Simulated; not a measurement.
All by the program, PBE, independent particles, without spin-orbit coupling, without spin polarisation; meshes and broadenings differ.

Order these by least direct gap, lowest first.
A. CuI (Pc), 27.2 Å³ an atom
B. Li2O (Fm-3m), 8.2 Å³ an atom
C. LiTaO3 (R3c), 10.6 Å³ an atom
D. Cu2O (Pn-3m), 12.9 Å³ an atom

D (0.53 eV), A (1.18 eV), C (3.93 eV), B (5.31 eV).

For reference: Cu2O, least direct gap 0.53 eV, ε∞ = 9.57 along the first axis, strongest peak along the first axis at 3.01 eV; Li2O, least direct gap 5.31 eV, ε∞ = 2.99 along the first axis, strongest peak along the first axis at 7.01 eV; LiTaO3, least direct gap 3.93 eV, ε∞ = 5.26 along the first axis, strongest peak along the first axis at 5.69 eV; CuI, least direct gap 1.18 eV, ε∞ = 6.84 along the first axis, strongest peak along the first axis at 7.00 eV.

Wall times in the study that this comes from, which may hold more runs than are used here (PBE, cutoff 420 eV), on shared hosts:

| run | formula | atoms | k-mesh | dense mesh | hardware | wall time |
| --- | --- | --- | --- | --- | --- | --- |
| SCF and bands | Cu2O | 6 | 5×5×5 | – | 4 threads of Arm Neoverse N1 | 5.1 s |
| SCF and optical response | Cu2O | 6 | 5×5×5 | 6×6×6 | 4 threads of Arm Neoverse N1 | 49 s |
| SCF and bands | Li2O | 3 | 8×8×8 | – | 4 threads of Intel Xeon Platinum 8559C (Emerald Rapids) | 0.35 s |
| SCF and optical response | Li2O | 3 | 8×8×8 | 12×12×12 | 4 threads of Intel Xeon Platinum 8559C (Emerald Rapids) | 1.7 s |
| SCF and bands | LiTaO3 | 10 | 5×5×5 | – | 4 threads of Intel Xeon Platinum 8488C (Sapphire Rapids) | 4 s |
| SCF and optical response | LiTaO3 | 10 | 5×5×5 | 6×6×6 | 4 threads of Intel Xeon Platinum 8488C (Sapphire Rapids) | 32 s |
| SCF and bands | CuI | 8 | 7×3×4 | – | 4 threads of AMD EPYC 9R14 (Zen 4) | 25 s |
| SCF and optical response | CuI | 8 | 7×3×4 | 6×4×4 | 4 threads of AMD EPYC 9R14 (Zen 4) | 8.7 min |
